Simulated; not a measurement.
## Magnetic state of EuGe3Ir from several starts

Wanted: the moments of EuGe3Ir and the energy of each order that was tried.

Main program and level: unnamed code; PBEsol with U = 6 eV on Eu f; plane-wave spin-polarised DFT, collinear, default PAW files, self-consistent single point.

## 1. Set-up

It takes space group I4mm (No. 107, tetragonal). The conventional cell has a = 4.472 Å, b = 4.472 Å, c = 10.135 Å, α = 90.00°, β = 90.00°, γ = 90.00°. Nearest to Eu lie 12 Ge at 3.28 to 3.42 Å and 5 Ir at 3.52 Å. Ge has 2 Ir at 2.47 Å and 6 Ge at 2.77 to 3.16 Å and 4 Eu at 3.34 to 3.42 Å nearest. Ge has 1 Ir at 2.40 Å and 4 Ge at 2.77 Å and 4 Eu at 3.28 Å nearest. Ir has 5 Ge at 2.40 to 2.47 Å and 5 Eu at 3.52 Å nearest. Farther neighbours are not listed.

## 2. Start 1: ferro +

The first start has every moment pointing the same way.

File input.yaml:

```yaml
crystal:
  lattice:
    - [-2.236154, 2.236154, 5.067373]
    - [2.236154, -2.236154, 5.067373]
    - [2.236154, 2.236154, -5.067373]
  atoms:
    - { symbol: Eu, position: [0.000351, 0.000351, 0.0], spin: 7.0 }
    - { symbol: Ge, position: [0.245076, 0.745076, 0.5] }
    - { symbol: Ge, position: [0.745076, 0.245076, 0.5] }
    - { symbol: Ge, position: [0.584381, 0.584381, 0.0] }
    - { symbol: Ir, position: [0.347716, 0.347716, 0.0] }
magnetization:
  spin_polarized: true
kpoints:
  mp_grid: { grid: [12, 12, 12] }
hamiltonian:
  xc: pbesol
  hubbard:
    sites: [{ species: Eu, l: f, u_eff: 6.0 }]
    projectors: ortho-atomic
scf:
  occupations: { method: fermi_dirac, width: 0.1 }
  lower_state_search: "off"
checkpoint:
  write: ground.run
  compress: false
  write_wavefunctions: false
  write_every: 100000
```

On the command line:

```console
$ dft run input.yaml --threads 4 --pin off --max-ram 8192MiB --backend cpu --events-out ev --progress --plain --runs-dir out
```

Numbers of over 12 decimals in the logs are rounded to 6 here.

The program printed:

```text
Engine: dft, aarch64-unknown-linux-gnu
Pseudopotentials: kind: paw
Pseudopotential: Eu, paw, valence charge 17, recommended cutoff 420 eV (normal), Eu.paw
Pseudopotential: Ge, paw, valence charge 14, recommended cutoff 420 eV (normal), Ge.paw
Pseudopotential: Ir, paw, valence charge 17, recommended cutoff 420 eV (normal), Ir.paw
Functional definition: PBEsol
  exchange = pbesol_x
  correlation = pbesol_c
Crystal: 5 atoms, lattice volume = 101.355 Å³
Basis set: ecut = 420 eV, 1985 PW (Γ)
Bands: 50, of which v1, the nominal top of the filled ones, is band 38 counted from 1 (37 counted from 0)
Symmetry: 8 space group operations
Space group: I4mm (ITA 107), of the structure as read, at distance tolerance 4.7e-5 Å
Magnetic group: BNS 107.227 (UNI 887), of the structure as read, at distance tolerance 4.7e-5 Å
k-points: 163 of 1728 (time reversal used)
Non-local potential: Eu, projectors of the file, l = 0: 3, l = 1: 2, l = 2: 2, l = 3: 3
Non-local potential: Ge, projectors of the file, l = 0: 2, l = 1: 2, l = 2: 3, l = 3: 1
Non-local potential: Ir, projectors of the file, l = 0: 3, l = 1: 2, l = 2: 2, l = 3: 1
PAW form: soft (Blöchl's): semilocal exchange-correlation on the pseudo side does not see the compensation charge
PAW frozen core: Eu, regenerated for the run's functional, and the local potential with it (the file was generated under x = pbe(κ = 0.804, μ = 0.219515), c = pbe(β = 0.066725))
PAW frozen core: Ge, regenerated for the run's functional, and the local potential with it (the file was generated under x = pbe(κ = 0.804, μ = 0.219515), c = pbe(β = 0.066725))
PAW frozen core: Ir, regenerated for the run's functional, and the local potential with it (the file was generated under x = pbe(κ = 0.804, μ = 0.219515), c = pbe(β = 0.066725))
PAW one-centre angular grid: Eu, 590 points (default); XC on 64 Gauss nodes
PAW one-centre angular grid: Ge, 590 points (default); XC on 64 Gauss nodes
PAW one-centre angular grid: Ir, 590 points (default); XC on 64 Gauss nodes
Initial density: superposition of atomic densities (chi_scale 0.1, normalization cell)
Starting moments: Σ|m| = 7 μB on 1 of 5 sites
Initial wavefunctions: pseudopotential atomic-orbital guess
Functional: x = pbesol(κ = 0.804, μ = 0.123457), c = pbesol(β = 0.046)
SCF iter   1: F=—  HF=-33225.366486 eV  |F-HF|=—  |Δ(HF+E_count)|=         —  Δρ=2.05e-1 (↑2.05e-1 ↓1.55e-1)  dr2=4.69e0  dr2_m=2.97e1  M=7.239 μB ∫|m|=7.438 μB  β_m=1.00  ethr=3.10e-3  ⟨swp⟩=6.1  Hψ=54016  notcnv=0  defer=1
preconditioner: auto → Kerker (q_TF=auto, 2.600 Å⁻¹)  [metal: Δε(μ)=0.010 eV  Ē_g=18.118 eV  σ=0.100 eV  W_gap=0.03  n_scr=32 (ndim 8)  ℏωp=30.0 eV  f_vac=0.000  D(μ)=1.70/eV (n_scr^D=10)]
spin=Collinear: Kerker preconditioning applied to the charge; magnetization (m = ρ↑ − ρ↓) channel mixes plain (no charge-response kernel on spin).
SCF iter   2: F=—  HF=-33218.586765 eV  |F-HF|=—  |Δ(HF+E_count)|=    6.78e0  Δρ=3.85e-2 (↑3.85e-2 ↓1.80e-2)  dr2=1.57e0  dr2_m=5.56e-1  M=7.058 μB ∫|m|=7.266 μB  β_m=1.00  ethr=3.10e-3  ⟨swp⟩=3.0  Hψ=39367  notcnv=0  defer=1358
SCF iter   3: F=—  HF=-33220.812132 eV  |F-HF|=—  |Δ(HF+E_count)|=    2.23e0  Δρ=8.44e-3 (↑8.44e-3 ↓7.11e-3)  dr2=2.59e-1  dr2_m=4.86e-3  M=6.994 μB ∫|m|=7.191 μB  β_m=1.00  ethr=2.06e-3  ⟨swp⟩=3.4  Hψ=24367  notcnv=0  defer=1401
SCF iter   4: F=—  HF=-33223.866753 eV  |F-HF|=—  |Δ(HF+E_count)|=    3.05e0  Δρ=3.75e-3 (↑3.75e-3 ↓3.68e-3)  dr2=3.12e-2  dr2_m=7.08e-3  M=6.982 μB ∫|m|=7.164 μB  β_m=0.30  ethr=3.41e-4  ⟨swp⟩=2.6  Hψ=32739  notcnv=0  defer=1241
SCF iter   5: F=—  HF=-33225.422849 eV  |F-HF|=—  |Δ(HF+E_count)|=    1.56e0  Δρ=4.20e-3 (↑2.23e-3 ↓4.20e-3)  dr2=1.08e-2  dr2_m=7.96e-3  M=6.984 μB ∫|m|=7.157 μB  β_m=0.30  ethr=4.11e-5  ⟨swp⟩=2.2  Hψ=29125  notcnv=0  defer=1232
Mixer restart at iter 5: flushing history
spin-set hold released at iteration 5 (site moments contracting): the magnetisation degrees of freedom join the quasi-Newton model from the next iteration; the mixer history was flushed
SCF iter   6: F=—  HF=-33226.062534 eV  |F-HF|=—  |Δ(HF+E_count)|=   6.40e-1  Δρ=4.15e-3 (↑2.77e-3 ↓4.15e-3)  dr2=5.43e-3  dr2_m=1.03e-2  M=6.980 μB ∫|m|=7.149 μB  β_m=0.62  ethr=1.42e-5  ⟨swp⟩=2.3  Hψ=29455  notcnv=0  defer=1232
SCF iter   7: F=—  HF=-33226.711189 eV  |F-HF|=—  |Δ(HF+E_count)|=   6.49e-1  Δρ=1.50e-3 (↑1.50e-3 ↓1.31e-3)  dr2=6.46e-4  dr2_m=1.74e-3  M=6.977 μB ∫|m|=7.139 μB  β_m=0.75  ethr=7.15e-6  ⟨swp⟩=3.2  Hψ=38288  notcnv=0  defer=1234
SCF iter   8: F=—  HF=-33226.713791 eV  |F-HF|=—  |Δ(HF+E_count)|=   2.60e-3  Δρ=1.04e-3 (↑1.04e-3 ↓3.15e-4)  dr2=7.93e-4  dr2_m=3.56e-4  M=6.975 μB ∫|m|=7.137 μB  β_m=0.77  ethr=8.50e-7  ⟨swp⟩=2.1  Hψ=26448  notcnv=0  defer=1234
SCF iter   9: F=—  HF=-33226.713700 eV  |F-HF|=—  |Δ(HF+E_count)|=   9.07e-5  Δρ=3.93e-4 (↑3.93e-4 ↓1.15e-4)  dr2=1.86e-4  dr2_m=2.98e-5  M=6.979 μB ∫|m|=7.142 μB  β_m=0.63  ethr=8.50e-7  ⟨swp⟩=2.0  Hψ=28158  notcnv=0  defer=1233
SCF iter  10: F=—  HF=-33226.713620 eV  |F-HF|=—  |Δ(HF+E_count)|=   8.03e-5  Δρ=1.11e-4 (↑1.11e-4 ↓7.35e-5)  dr2=4.63e-5  dr2_m=1.72e-6  M=6.978 μB ∫|m|=7.141 μB  β_m=0.73  ethr=2.45e-7  ⟨swp⟩=2.0  Hψ=23055  notcnv=0  defer=1233
SCF iter  11: F=—  HF=-33226.713614 eV  |F-HF|=—  |Δ(HF+E_count)|=   6.16e-6  Δρ=6.42e-5 (↑6.42e-5 ↓3.92e-5)  dr2=1.24e-5  dr2_m=6.31e-7  M=6.978 μB ∫|m|=7.141 μB  β_m=0.87  ethr=6.10e-8  ⟨swp⟩=2.8  Hψ=28531  notcnv=0  defer=1233
SCF iter  12: F=—  HF=-33226.713612 eV  |F-HF|=—  |Δ(HF+E_count)|=   1.60e-6  Δρ=1.11e-5 (↑1.11e-5 ↓9.95e-6)  dr2=5.41e-7  dr2_m=4.07e-8  M=6.978 μB ∫|m|=7.141 μB  β_m=0.88  ethr=1.63e-8  ⟨swp⟩=2.1  Hψ=21538  notcnv=0  defer=1233
SCF iter  13: F=-33226.713612 eV  HF=-33226.713612 eV  |F-HF|=9.71e-9  |Δ(HF+E_count)|=   7.37e-8  Δρ=4.85e-6 (↑4.85e-6 ↓2.96e-6)  dr2=4.90e-8  dr2_m=3.35e-9  M=6.978 μB ∫|m|=7.141 μB  ethr=1.32e-10  ⟨swp⟩=11.3  Hψ=72094  notcnv=0
SCF 1 converged in 13 iterations: F = -33226.713612 eV  dr2 = 4.90e-8
  greatest PAW one-centre occupation: 1.000 electrons in one spin orbital (limit 2), on the Ir atom at site 4 (counted from 0), in its partial waves of l = 0
SCF converged after 13 iterations
Magnetization: 6.9776 μB (41.4888 up, 34.5112 down)
Absolute magnetization: 7.1401 μB (∫|ρ↑−ρ↓|, with the PAW one-centre terms)
Spin contamination: 0.1001 ħ² per cell (⟨S²⟩ above its minimum at these occupations)
Per-site moments (μB) at R_I (Å): [(6.903699, 1.350963), (-0.00983845, 1.017334), (-0.00983845, 1.017334), (-0.00715248, 0.989398), (-0.029149, 0.989398)]
Free energy (F): -33226.713612 eV
Harris-Foulkes:  -33226.713612 eV  (|F-HF|=9.71e-9)
Internal energy: -33226.657288 eV  (E = F + TS)
E sigma→0 (E₀):  -33226.685450 eV
Entropy (-TS):   -0.056324 eV (-11.265 meV/atom)
Fermi energy:    13.078783 eV
--- Per-component energies (eV) ---
  E_band       = -505.582613
  E_kinetic    = 1309.190241
  E_local      = -10030.741415  (includes V_loc(G=0)·N_el)
  E_nonlocal   = 1816.683276
  E_hartree    = 4257.516279
  E_xc         = -667.892713
  E_vxc        = -696.993887  (∫ρ·V_xc dr)
  E_hubbard    = 0.241126  (on-site DFT+U / exact-exchange correction)
  E_vhub       = -20.337124  (the Hubbard potential's part of the band-sum identity)
  E_paw        = -21314.699262  (= ΣΔE_a)
  E_vpaw       = -1398.427153  (= ΣTr[D̂ρ^β])
  E_aug_tail   = 0.001052  (compensation charges beyond the density's cutoff)
  E_ewald      = -8600.561797
  E_core_change = 3.605925  (= ΣΔE_core)
  E_smearing   = -0.056324  (= −TS)
  E_closure    = -0.000000  (closes the sum)
  Σ components = -33226.713612   (vs F -33226.713612, Δ=0.00e0)
Occupation matrices written to <dir>
```

It took 72 s on 4 threads of Arm Neoverse V2, shared host; peak memory 1.5 GiB; 4.6 min of CPU time.

The column dr2 measures how far the density is from self-consistency, as an energy; F and HF (Harris–Foulkes) agree once it is small.

Site moment by atom:

```tsv
atom	site moment (μB)
Eu1	6.90
Ge2	-0.01
Ge3	-0.01
Ge4	-0.01
Ir5	-0.03
```

The run ends ferromagnetic, with moments up to 6.90 μB.

## 3. Run 2 (antiferro q=(0,0,1/2) +−)

Wavevectors q are in fractions of the reciprocal vectors of the first cell as typed.

Opposed moments come next; the k mesh has the same density, so that energies compare.

The cell is doubled to 10 atoms to hold this order.

input.yaml, the sections that differ from step 2:

```yaml
crystal:
  lattice:
    - [-2.236154, 2.236154, 5.067373]
    - [2.236154, -2.236154, 5.067373]
    - [4.472308, 4.472308, -10.134746]
  atoms:
    - { symbol: Eu, position: [0.000351, 0.000351, 0.0], spin: 7.0 }
    - { symbol: Eu, position: [0.000351, 0.000351, 0.5], spin: -7.0 }
    - { symbol: Ge, position: [0.245076, 0.745076, 0.25] }
    - { symbol: Ge, position: [0.245076, 0.745076, 0.75] }
    - { symbol: Ge, position: [0.745076, 0.245076, 0.25] }
    - { symbol: Ge, position: [0.745076, 0.245076, 0.75] }
    - { symbol: Ge, position: [0.584381, 0.584381, 0.0] }
    - { symbol: Ge, position: [0.584381, 0.584381, 0.5] }
    - { symbol: Ir, position: [0.347716, 0.347716, 0.0] }
    - { symbol: Ir, position: [0.347716, 0.347716, 0.5] }
kpoints:
  mp_grid: { grid: [12, 12, 6] }
output:
  write_density: true
  write_potential: true
  elf: true
  volumetric_format: npy
# magnetization, hamiltonian, scf, checkpoint: as in step 2
```

The program printed:

```text
[...]
Crystal: 10 atoms, lattice volume = 202.711 Å³
Basis set: ecut = 420 eV, 3943 PW (Γ)
Bands: 100, of which v1, the nominal top of the filled ones, is band 76 counted from 1 (75 counted from 0)
Symmetry: 4 space group operations
[...]
k-points: 154 of 864 (time reversal used)
[...]
Starting moments: Σ|m| = 14 μB on 2 of 10 sites
Starting magnetic order: antiferromagnet; a translation exchanges its spin sublattices: spin-degenerate at every k-point
[...]
SCF iter   1: F=—  HF=-66450.821232 eV  |F-HF|=—  |Δ(HF+E_count)|=         —  Δρ=1.81e-1 (↑1.81e-1 ↓1.81e-1)  dr2=9.39e0  dr2_m=5.94e1  M=0.000 μB ∫|m|=14.842 μB  β_m=1.00  ethr=3.10e-3  ⟨swp⟩=5.4  Hψ=50131  notcnv=0  defer=644
[...]
SCF iter  16: F=-66453.430572 eV  HF=-66453.430572 eV  |F-HF|=8.34e-9  |Δ(HF+E_count)|=   9.72e-8  Δρ=6.94e-7 (↑6.94e-7 ↓6.94e-7)  dr2=4.02e-9  dr2_m=8.32e-11  M=0.000 μB ∫|m|=14.258 μB  ethr=1.54e-11  ⟨swp⟩=2.0  Hψ=49171  notcnv=0
SCF 1 converged in 16 iterations: F = -66453.430572 eV  dr2 = 4.02e-9
[...]
SCF converged after 16 iterations
an eigenvalue changed by more than its tolerance at an iteration that met the thresholds in force, so the SCF went on 2 times, its first undamped step at iteration 14: the last check found none over its tolerance
Magnetization: 0.0000 μB (76.0000 up, 76.0000 down)
Absolute magnetization: 14.2611 μB (∫|ρ↑−ρ↓|, with the PAW one-centre terms)
[...]
Per-site moments (μB) at R_I (Å): [(6.909834, 1.350963), (-6.909834, 1.350963), (-2.973791796220704e-16, 1.017334), (2.961290325560676e-16, 1.017334), (2.2919447680178993e-16, 1.017334), (-5.186480092029628e-16, 1.017334), (0.00162782, 0.989398), (-0.00162782, 0.989398), (-0.00867985, 0.989398), (0.00867985, 0.989398)]
Free energy (F): -66453.430572 eV
[...]
Internal energy: -66453.317852 eV  (E = F + TS)
E sigma→0 (E₀):  -66453.374212 eV
Entropy (-TS):   -0.112720 eV (-11.272 meV/atom)
Fermi energy:    13.079925 eV
[...]
--- Band table (eV; the first three rows and the last of 308) ---
  k-point 0 ↑: bands = [... 72 lower, 11.6871, 11.9034, 12.1052, 12.1076, 13.7373, 13.7385, 14.6423, 15.1242, ... 20 higher]
  k-point 1 ↑: bands = [... 72 lower, 11.6873, 11.9807, 12.1962, 12.2903, 13.0369, 13.4049, 14.9577, 15.5547, ... 20 higher]
  k-point 2 ↑: bands = [... 72 lower, 11.6819, 12.1058, 12.2250, 12.2746, 12.5171, 13.2127, 15.3786, 15.4351, ... 20 higher]
  k-point 153 ↓: bands = [... 72 lower, 12.5657, 12.6924, 12.8996, 13.4516, 13.5764, 14.1109, 14.1249, 15.0061, ... 20 higher]
Occupation matrices written to <dir>
```

Elapsed: 3.6 min, on 4 threads; peak memory 4.2 GiB; 14 min of CPU time.

Site moment by atom:

```tsv
atom	site moment (μB)
Eu1	6.91
Eu2	-6.91
Ge3	0.00
Ge4	0.00
Ge5	0.00
Ge6	0.00
Ge7	0.00
Ge8	0.00
Ir9	-0.01
Ir10	0.01
```

The run ends antiferromagnetic, with moments up to 6.91 μB, 0.335 meV an atom below the first run in free energy.

## 4. Order 3, typed as antiferro q=(1/2,1/2,1/2) +−

A self-consistent run from these starting moments shows which magnetic state they lead to.

This order needs a doubled cell of 10 atoms.

This run holds the same structure in another cell (a 5.973 → 11.946 Å, b 5.973 → 10.135 Å, c 11.946 → 4.472 Å, α 136.0 → 90.0°, β 136.0 → 68.0°, γ 63.9 → 32.0°).

input.yaml, the sections that differ from step 3:

```yaml
crystal:
  lattice:
    - [-4.472308, 4.472308, 10.134746]
    - [0.0, 0.0, 10.134746]
    - [0.0, 4.472308, 0.0]
  atoms:
    - { symbol: Eu, position: [0.0, 0.000351, 0.0], spin: 7.0 }
    - { symbol: Eu, position: [0.5, 0.000351, 0.0], spin: -7.0 }
    - { symbol: Ge, position: [0.5, 0.745076, 0.5] }
    - { symbol: Ge, position: [0.0, 0.745076, 0.5] }
    - { symbol: Ge, position: [0.0, 0.245076, 0.5] }
    - { symbol: Ge, position: [0.5, 0.245076, 0.5] }
    - { symbol: Ge, position: [0.0, 0.584381, 0.0] }
    - { symbol: Ge, position: [0.5, 0.584381, 0.0] }
    - { symbol: Ir, position: [0.0, 0.347716, 0.0] }
    - { symbol: Ir, position: [0.5, 0.347716, 0.0] }
kpoints:
  mp_grid: { grid: [6, 12, 12] }
# magnetization, hamiltonian, scf, checkpoint: as in step 3
# output: removed
```

The program printed:

```text
[...]
Free energy (F): -66453.432516 eV
[...]
Internal energy: -66453.320016 eV  (E = F + TS)
E sigma→0 (E₀):  -66453.376266 eV
Entropy (-TS):   -0.112501 eV (-11.250 meV/atom)
Fermi energy:    13.077219 eV
[...]
Occupation matrices written to <dir>
[key lines of the parts left out:]
SCF converged after 15 iterations
Magnetization: 0.0000 μB (76.0000 up, 76.0000 down)
```

Elapsed: 1.9 min, on 4 threads; peak memory 2.9 GiB; 7.5 min of CPU time.

Site moment by atom:

```tsv
atom	site moment (μB)
Eu1	6.91
Eu2	-6.91
Ge3	-0.01
Ge4	0.01
Ge5	-0.01
Ge6	0.01
Ge7	0.00
Ge8	0.00
Ir9	0.00
Ir10	0.00
```

The run ends antiferromagnetic, with moments up to 6.91 μB, 0.529 meV an atom below the first run in free energy.

## 5. Order 4, typed as antiferro q=(0,1/2,0) +−

A self-consistent run from these starting moments shows which magnetic state they lead to.

This order needs a doubled cell of 10 atoms.

This run holds the same structure in another cell (a 11.946 → 5.973 Å, b 10.135 → 11.946 Å, c 4.472 → 5.973 Å, α 90.0 → 136.0°, β 68.0 → 136.0°, γ 32.0 → 63.9°).

input.yaml, the sections that differ from step 4:

```yaml
crystal:
  lattice:
    - [-2.236154, 2.236154, 5.067373]
    - [4.472308, -4.472308, 10.134746]
    - [2.236154, 2.236154, -5.067373]
  atoms:
    - { symbol: Eu, position: [0.000351, 0.0001755, 0.0], spin: 7.0 }
    - { symbol: Eu, position: [0.000351, 0.5001755, 0.0], spin: -7.0 }
    - { symbol: Ge, position: [0.245076, 0.372538, 0.5] }
    - { symbol: Ge, position: [0.245076, 0.872538, 0.5] }
    - { symbol: Ge, position: [0.745076, 0.122538, 0.5] }
    - { symbol: Ge, position: [0.745076, 0.622538, 0.5] }
    - { symbol: Ge, position: [0.584381, 0.2921905, 0.0] }
    - { symbol: Ge, position: [0.584381, 0.7921905, 0.0] }
    - { symbol: Ir, position: [0.347716, 0.173858, 0.0] }
    - { symbol: Ir, position: [0.347716, 0.673858, 0.0] }
kpoints:
  mp_grid: { grid: [12, 6, 12] }
# magnetization, hamiltonian, scf, checkpoint: as in step 4
```

The program printed:

```text
[...]
Crystal: 10 atoms, lattice volume = 202.711 Å³
Basis set: ecut = 420 eV, 3953 PW (Γ)
Bands: 100, of which v1, the nominal top of the filled ones, is band 76 counted from 1 (75 counted from 0)
Symmetry: 2 space group operations
[...]
k-points: 242 of 864 (time reversal used)
[...]
Starting moments: Σ|m| = 14 μB on 2 of 10 sites
[...]
Free energy (F): -66453.432759 eV
[...]
Internal energy: -66453.320131 eV  (E = F + TS)
E sigma→0 (E₀):  -66453.376445 eV
Entropy (-TS):   -0.112628 eV (-11.263 meV/atom)
Fermi energy:    13.080048 eV
[...]
Occupation matrices written to <dir>
[key lines of the parts left out:]
SCF converged after 16 iterations
Magnetization: 0.0000 μB (76.0000 up, 76.0000 down)
```

Elapsed: 4.6 min, on 4 threads; peak memory 6.2 GiB.

The run ends antiferromagnetic, with moments up to 6.91 μB, 0.554 meV an atom below the first run in free energy.

## 6. Ranking

Lowest of the starts tried; no proof of the ground state. Ranking, by row:

```tsv
typed order	final state	order kept	energy over the lowest (meV an atom)	energy (meV a magnetic atom)	largest moment (μB)	net moment (μB a cell)	atoms
antiferro q=(0,1/2,0) +-	antiferromagnetic	yes	0	0	6.91	0	10
antiferro q=(1/2,1/2,1/2) +-	antiferromagnetic	yes	0.024	0.122	6.909	0	10
antiferro q=(0,0,1/2) +-	antiferromagnetic	yes	0.219	1.094	6.91	0	10
ferro +	ferromagnetic	yes	0.554	2.768	6.904	6.978	5
```

## 7. Outcome

* lowest state found: antiferromagnetic (typed antiferro q=(0,1/2,0) +−)
* largest site moment in that state: 6.91 μB
* net moment a cell in that state: 0 μB
* next state: antiferromagnetic, 0.122 meV a magnetic atom higher

What this shows: Of the runs that finished, the antiferromagnetic state from the start «antiferro q=(0,1/2,0) +−» lies lowest, with moments up to 6.91 μB, 0.12 meV a magnetic atom below the next, another antiferromagnetic state. The two lowest states lie so close that the mesh, the functional or spin–orbit coupling could swap them. The moments on Eu change by no more than 1 % between the orders, so they keep their size. These are free energies at a smearing of 0.1 eV; extrapolated to zero width the step to the next state is 0.0897 meV a magnetic atom.

What this leaves open: Only free energies at a smearing of 0.1 eV are compared; with states at the Fermi level the differences shift at zero width. Only 4 distinct collinear end states were compared; further patterns, canted and longer-period orders are not in the ranking. The cell is a computed entry of a database, at its computed volume; whether it is the phase that this substance takes at low temperature was not checked, so the results belong to this structure alone. The program's own search for lower states was off in the run that this rests on. The 4f shell is half filled, so it carries no orbital moment to first order.

[Logs and program files are shortened in this print: banners, set-up blocks, solver, clock and traceback lines can be left out without a mark of their own.]

[Logs are printed without paths, hosts, clocks, repeated set-up lines and the standing remarks that a program may print on its own settings, such as how far it seeks lower states.]

[Hosts, paths, dates, database ids (printed as entryN), source tags and the programs' standing remarks are cut or masked in the printed files.]

[Where a cell is said to come from a database of computed structures, the database is the Materials Project.]
